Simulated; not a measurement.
Computed results, one entry a study.

**Structural relaxation of a frame of liquid ZrO2 from 3073 K (114 atoms)**

The cell holds 114 atoms: 76 O and 38 Zr. Its edges and angles: a = 11.827 Å, b = 11.827 Å, c = 11.827 Å, α = 90.0°, β = 90.0°, γ = 90.0°. 114 atoms (76 O, 38 Zr) placed at random at 4.46 g/cm^3, melted at 4500 K for 20 ps at fixed volume with the Morse and Coulomb pair potential with partial charges (Pedone, Malavasi, Menziani, Cormack and Segre, J. Phys. Chem. B 110, 11780 (2006)). Snapshot at the end of a hold of 20 ps at 3073 K and zero pressure.; then relaxed.

- method: Kohn-Sham DFT, RPBE, PAW (set soft_2), plane waves (and 1 further level or step)
- program: unnamed code
- settings of one run: cutoff 420 eV, 1×1×1 k-mesh, Fermi-Dirac occupations, smearing width 0.265 eV, threads 4, repeats 1×1×1
- cost: 4 runs, 17 min in all on 4 threads of Intel Xeon Platinum 8375C at 2.90GHz (Ice Lake), shared host (the runs of this entry)
- notes: One k-point samples the zone, so gaps and level spacings can miss the band edges. Between filled and empty levels lie 3.16 eV (at Γ alone); a semilocal functional tends to put such gaps too low. In a disordered cell it changes from sample to sample and from frame to frame. Only the Γ point is sampled, in a cell whose shortest periodic width is 12 Å.
- energy change in the relaxation: -320.4 meV/atom
- r.m.s. displacement: 0.718 Å
- largest displacement: 1.788 Å
- free energy per atom: -1777.9104 eV/atom
- pressure: -0.2417 GPa
- r.m.s. force component: 0.00533 eV/Å
- spacing of highest filled and lowest empty level: 3.158 eV
- wall time of the 4 DFT runs: 17 min

Relaxation lowers the energy by 320 meV/atom and moves atoms by 0.72 Å r.m.s.; the r.m.s. force component goes from 1.4 to 0.0053 eV/Å, the pressure goes from -6.2 to -0.24 GPa, and the gap from 1.72 to 3.16 eV. By the final cutoffs 27 of 237 bonded pairs parted and 18 joined. First to last step the energy falls by 36.525 eV; the largest move, 1.79 Å, is that of Zr107.

[Hosts, paths, dates, database ids (printed as entryN), source tags and the programs' standing remarks are cut or masked in the printed files.]
